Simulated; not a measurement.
# LiF (Fm-3m): Pt_Li, q = +1, part 2 of 2

Wanted: the geometry of Pt_Li at charge +1 in LiF (Fm-3m), and the states that it brings. We take a cell of 54 host atoms with 1 Li taken out and 1 Pt put in.

Plane-wave PAW DFT, PBEsol; relaxation and single points of a defect supercell at fixed charge in a uniform background.

So far: The structure; Relaxation, PBEsol.

### Step 3. Single point

Level of this step: plane-wave PAW DFT, PBEsol; single point of a charged defect supercell on the structure relaxed with PBEsol; PAW set soft_1.

Defect states can disperse in a cell of this size, so the energy is taken again at a 2×2×2 shifted mesh, on the relaxed structure. This run also reports how far each state near the gap is spread.

The sampling is now a 2×2×2 shifted mesh.

Input file qp1.point/input.yaml:

```yaml
crystal:
  checkpoint: "../qp1.relax_smeared.run"
  host: checkpoint
total_charge: 1
basis:
  ecutwfc: 420
  xc_grid: 2
hamiltonian:
  xc: pbesol
  pseudopotentials: { kind: paw, paw: { folder: soft_1 }, xc_functional: pbe }
kpoints:
  mp_grid: { grid: [2, 2, 2], shift: [0.5, 0.5, 0.5] }
scf:
  occupations: { method: fermi_dirac, width: 0.01 }
  max_iter: 100
output:
  forces: true
  eigenvalues: true
  charged_corrections:
    epsilon: 2.09
    static_epsilon: 9.46
    defect_position: [0.666667, 0.666667, 0.333333]
  eigenstates: { localisation: true }
  populations: true
  band_densities: [{ bands: [v1, v1] }, { bands: [c1, c1] }]
  write_density: true
  write_potential: true
  volumetric_format: npy
checkpoint:
  read: "../qp1.relax_smeared.run"
  write: "../qp1.point.run"
  compress: false
  write_wavefunctions: false
  write_every: 100000
```

Started as:

```bash
> dft run input.yaml --threads 4 --pin off --max-ram 7536MiB --backend cpu --events-out ev --progress --plain --runs-dir out
```

Numbers of over 12 decimals in the logs are rounded to 6 here.

Output:

```text
[...]
crystal.checkpoint: the structure is that of <dir>, a `relax` run, at its step 9: its result, under pbesol at a charge of 1 e; 54 atoms read, 0 with a starting moment; crystal.structure_sha256 for this input is
[...]
Crystal: 54 atoms, lattice volume = 434.138 Å³
Basis set: ecut = 420 eV, 8441 PW (Γ), exchange–correlation on 120×120×120 points (8 copies of the dense FFT grid, shifted against one another)
Bands: 196, of which v1, the nominal top of the filled ones, is band 142 counted from 1 (141 counted from 0)
Symmetry: 1 space group operations
[...]
k-points: 4 of 8 (time reversal used)
[...]
Stability of the state it starts from, as read at its close in the unpolarized treatment: not read negative (Ritz values of 1 − χ₀K, real part plus size of imaginary part, from 1.1 to 1.2, by its mixing steps under no symmetry)
[...]
iter 1 solved again at ethr=6.52e-7 eV; its pass at ethr=3.10e-3 eV (dr2=1.85e-3 eV) is discarded
[...]
SCF iter   6: F=-39356.371517 eV  HF=-39356.371517 eV  |F-HF|=4.85e-9  |Δ(HF+E_count)|=   2.17e-8  Δρ=1.27e-6  dr2=9.17e-9  ethr=2.53e-11  ⟨swp⟩=13.2  Hψ=5290  notcnv=0
SCF 1 converged in 6 iterations: F = -39356.371517 eV  dr2 = 9.17e-9
[...]
SCF converged after 6 iterations
Free energy (F): -39356.371517 eV
[...]
Internal energy: -39356.371517 eV  (E = F + TS)
E sigma→0 (E₀):  -39356.371517 eV
Fermi energy:    5.844360 eV
[...]
--- Forces (eV/Å), atoms counted from 1 ---
  atom   1  Li    -0.00081936    -0.00233911    -0.00284994
  atom   2  F     -0.00230951    -0.00662174     0.00051841
  [... 6 atoms left out ...]
  atom   9  Li     0.00543879     0.00185729    -0.00070637
  [... 18 atoms left out ...]
  atom  28  F      0.00521241    -0.02535187    -0.01966256
  [... 3 atoms left out ...]
  atom  32  F      0.00531770    -0.02046730    -0.02526838
  [... 1 atom left out ...]
  atom  34  F     -0.02932517    -0.01288007    -0.01440610
  atom  35  Li    -0.00653595     0.00029650    -0.00134314
  [... 8 atoms left out ...]
  atom  44  F      0.03041020     0.01357958     0.01495199
  [... 1 atom left out ...]
  atom  46  F     -0.00548040     0.01969743     0.02601809
  [... 3 atoms left out ...]
  atom  50  F     -0.00578915     0.02559946     0.02019155
  atom  51  Pt     0.00119472     0.00010780    -0.00163841
  [... 1 atom left out ...]
  atom  53  Li     0.00023214     0.00258412    -0.00123533
  [... 1 atom left out ...]
  max |Σ_I F_I| component: 1.13e-6 eV/Å
--- Charged-cell corrections in eV (Makov–Payne, q = +1.000 e, ε = 2.090 of the electrons, 9.460 with the ions) ---
[...]
E_corr1          = +1.314032  (monopole, q²α_M/2εL)
  F Makov-Payne    = n/a  (the rows are of the electrons' constant alone; dft place-levels tells what screens the charge)
[...]
--- Band table (eV) ---
[...]
[... further k-points left out ...]
--- Löwdin populations: 54 sites ---
  site symbol       q [e]
     0     Li      2.2153
     1      F      7.7176
  [... 6 atoms left out ...]
     8     Li      2.2253
  [... 18 atoms left out ...]
    27      F      7.5412
  [... 3 atoms left out ...]
    31      F      7.5412
  [... 1 atom left out ...]
    33      F      7.7177
    34     Li      2.2253
  [... 8 atoms left out ...]
    43      F      7.7177
  [... 1 atom left out ...]
    45      F      7.5412
  [... 3 atoms left out ...]
    49      F      7.5412
    50     Pt     17.0355
  [... 1 atom left out ...]
    52     Li      2.2253
  [... 1 atom left out ...]
  spilling = 0.005559 (of n_electrons = 284.000000)
--- Band densities, each state counted as filled ---
  window                                       electrons  max residual (eV)  cut levels
  bands: [v1, v1]                               2.000000             2.8e-9           0
  bands: [c1, c1]                               2.000000             8.3e-6           0
```

It took 26 s on 4 threads of Arm Neoverse V1, shared host; peak memory 1.9 GiB; 96 s of CPU time.

Under PBEsol at a 2×2×2 shifted mesh the largest force component on this structure is 0.03 eV/Å.

States next to the filling edge at the first k-point, on the run's own zero (eigenstates.tsv). The participation number counts the atoms that a state is spread over, of 54; bands count from 0.

| spin | band | energy (eV) | occupation | participation | largest share on | share |
| --- | --- | --- | --- | --- | --- | --- |
| both | 136 | 1.856 | 2.00 | 15.1 | F34 | 0.14 |
| both | 137 | 1.874 | 2.00 | 20.1 | F44 | 0.09 |
| both | 138 | 3.670 | 2.00 | 2.1 | Pt51 | 0.68 |
| both | 139 | 3.900 | 2.00 | 1.8 | Pt51 | 0.74 |
| both | 140 | 3.907 | 2.00 | 1.8 | Pt51 | 0.74 |
| both | 141 | 5.235 | 2.00 | 2.1 | Pt51 | 0.67 |
| both | 142 | 6.478 | 0.00 | 2.5 | Pt51 | 0.61 |
| both | 143 | 9.349 | 0.00 | 9.1 | Pt51 | 0.27 |
| both | 144 | 11.623 | 0.00 | 49.5 | Pt51 | 0.04 |
| both | 145 | 12.050 | 0.00 | 28.8 | Pt51 | 0.11 |
| both | 146 | 12.139 | 0.00 | 33.9 | Pt51 | 0.07 |

Under PBEsol at the first k-point of a 2×2×2 shifted mesh, the highest filled state is spread over 2 of 54 atoms, and the lowest empty one, 1.24 eV above it, is spread over 2 of 54 atoms.

Valence electrons by atom (Löwdin), nearest atoms first, with the excess over far atoms of the same element, which can also hold differences between inequivalent host sites (the log counts sites from 0):

| atom | distance from the centre (Å) | electrons | excess |
| --- | --- | --- | --- |
| Pt51 | 0.01 | 17.035 | - |
| F46 | 1.98 | 7.541 | -0.177 |
| F28 | 1.98 | 7.541 | -0.177 |
| F50 | 1.99 | 7.541 | -0.177 |
| F32 | 1.99 | 7.541 | -0.177 |
| F34 | 2.47 | 7.718 | -0.001 |
| F44 | 2.48 | 7.718 | -0.001 |
| Li53 | 2.92 | 2.225 | 0.008 |

Smooth density of the highest filled band in the ac plane at fractional y = 0.667, through the centre, with atoms of Li and Pt within 0.45 Å of it.

Ten steps, logarithmic in the rise over the least value, from '_' (0.00 Å⁻³) to '@' (0.52 Å⁻³), each cell a mean:
```
________________________________________________
________________________________________________
________________________________________________
________________________________________________
________________________________________________
________________________________________________
________________________________________________
________________________________________________
________________________________________________
________________________________________________
______________________..::::::::..______________
____________________..::--++++==::..____________
______________________..--**####==::____________
________________________..++%%@@**..____________
________________________..==##@@%%++--__________
________________________::**%%@@@@@@##--________
__________________________--##%%@@@@##==________
____________________________::==%%@@**::________
____________________________..--**%%##==..______
____________________________..::==****++--..____
______________________________..::--==--::..____
__________________________________........______
________________________________________________
________________________________________________
```
Columns run along a (8.5 Å), rows up along c (8.5 Å). Atoms in or near the plane, at fractional coordinates: Li at (0.01, 0.99), Li at (0.01, 0.33), Li at (0.00, 0.67), Li at (0.33, 0.00), Li at (0.32, 0.33), Li at (0.32, 0.68), Li at (0.68, 0.99), Pt at (0.67, 0.33), Li at (0.65, 0.68).

Smooth density of the lowest empty band in the ac plane at fractional y = 0.667, through the centre, with atoms of Li and Pt within 0.45 Å of it.

Ten steps, logarithmic in the rise over the least value, from '0' (0.00 Å⁻³) to '9' (0.51 Å⁻³), each cell a mean:
```
000000000000000000000000
000000000000000000000000
000000000000000000000000
000000000000000000000000
000000000000000000000000
000000000000000000000000
000000000000000000000000
000000000000000000000000
000000000000000000000000
000000000000000000000000
000000000000000000000000
000000000000110110000000
000000000001343442000000
000000000000477686200000
000000000000379899500000
000000000000028999400000
000000000000027999830000
000000000000015988962000
000000000000002563652000
000000000000000121131000
000000000000000000000000
000000000000000000000000
000000000000000000000000
000000000000000000000000
```
Columns run along a (8.5 Å), rows up along c (8.5 Å). Atoms in or near the plane, at fractional coordinates: Li at (0.01, 0.99), Li at (0.01, 0.33), Li at (0.00, 0.67), Li at (0.33, 0.00), Li at (0.32, 0.33), Li at (0.32, 0.68), Li at (0.68, 0.99), Pt at (0.67, 0.33), Li at (0.65, 0.68).

Valence density in the ac plane at fractional y = 0.667, through the centre, with atoms of Li and Pt within 0.45 Å of it. It is the smooth field of the valence electrons, not physical close to the nuclei.

Ten steps, logarithmic in the rise over the least value, from '_' (0 e/Å³) to '@' (11 e/Å³), each cell a mean:
```
%%##::______..**%%**..________**%%##--______..**
++++::________..==--__________::++++::____..__::
__..______..______________________..______..____
________________________________________________
____________________....________________________
______..____::--..__....____::--..__....______..
**::________==####::________++##**::________--**
%%**..______==%%%%++________==%%%%++________==%%
%%**::________++##++__________++##++________..**
====..__________....____________....____________
__________..______________________________..____
______________________....::::....______________
____....____________....::--====--::..__________
..__....____....____....--++####**==::..______..
**--______..++**==____..--**%%@@@@##==..____::**
@@##::______++%%%%==____::++%%@@@@@@**--..__::##
%%##--______--##%%++____..--**@@@@@@##==::____==
--==::________::==--____..::==**%%%%##==::..____
__________..______________..::--++**++--::..____
____________________________....::----::....____
____..______________..____________......________
______..____..::..____..________________________
==..________==****..________..====..________::==
%%++________==%%@@++________::##%%++________--##
```
Columns run along a (8.5 Å), rows up along c (8.5 Å). Atoms in or near the plane, at fractional coordinates: Li at (0.01, 0.99), Li at (0.01, 0.33), Li at (0.00, 0.67), Li at (0.33, 0.00), Li at (0.32, 0.33), Li at (0.32, 0.68), Li at (0.68, 0.99), Pt at (0.67, 0.33), Li at (0.65, 0.68).

From the caveats of place-levels on the PBEsol run of this state at a 2×2×2 shifted mesh, each cut to its opening words:

- charge +1: its alignment with the host at atomic sites is doubtful: the cell is too small to show whether the defect's potential has decayed: take a larger one

### Step 4. Summary of results

```yaml
charge: +1
total_moment: none, the run has no spin polarisation
energy_over_the_lowest_state_of_this_charge_uncorrected: 0.03 eV
energy_gained_in_the_first_finished_relaxation_of_this_state_as_set_up: 2.66 eV, from the randomly displaced start
largest_displacement_from_the_ideal_sites: 0.47 Å
neighbours_of_pt51: F 1.99, F 1.99, F 1.99, F 1.99, F 2.47, F 2.47 Å
correction_by_place_levels_image_charge_and_alignment_pbesol: 1.08 eV
move_of_pt51_off_its_site: 0.00 Å
highest_filled_state_at_the_first_k_point: spread over 2 of 54 atoms
lowest_empty_state_at_the_first_k_point: 1.24 eV above it, spread over 2 of 54 atoms
```

What this shows: At charge +1 the cell relaxes by 2.66 eV from its start (a figure that depends in part on that start) in its first finished relaxation; after the last one (PBEsol) atoms stand up to 0.47 Å from the ideal sites; at the first k-point the highest filled state is spread over 2 of 54 atoms and the lowest empty one lies 1.24 eV above it. place-levels (PBEsol) holds charge +1 at 2 μB (lowest) and 0 μB (0.01 eV over the lowest), and puts (+1/0) at 4.19 eV above the valence top, with a gap of 9.06 eV. Another run of this charge, with another spin or start, lies 0.03 eV lower under PBEsol at a 2×2×2 shifted mesh, a margin that sampling or further relaxation can turn. The energy fell by 2.658 eV from the randomly displaced start; against the sites as typed, F44 ends farthest off, by 0.47 Å, once the mean shift is taken out. Fixed occupations did not converge here, and a width of 0.01 eV did. What this leaves open: the images are only 8.5 Å apart; PBEsol makes the gap too small and tends to spread out bound carriers; spin–orbit coupling, which can matter with heavy atoms, is left out.

[Logs are printed without paths, hosts, clocks, repeated set-up lines and the standing remarks that a program may print on its own settings, such as how far it seeks lower states.]

[Hosts, paths, dates, database ids (printed as entryN), source tags and the programs' standing remarks are cut or masked in the printed files.]

[A defect's name tells the site on which it was built; relaxed atoms can leave that site.]

[For some hosts the program warned that the k-mesh of the response run may be too coarse for force constants and the static dielectric constant; such warnings are not shown here.]
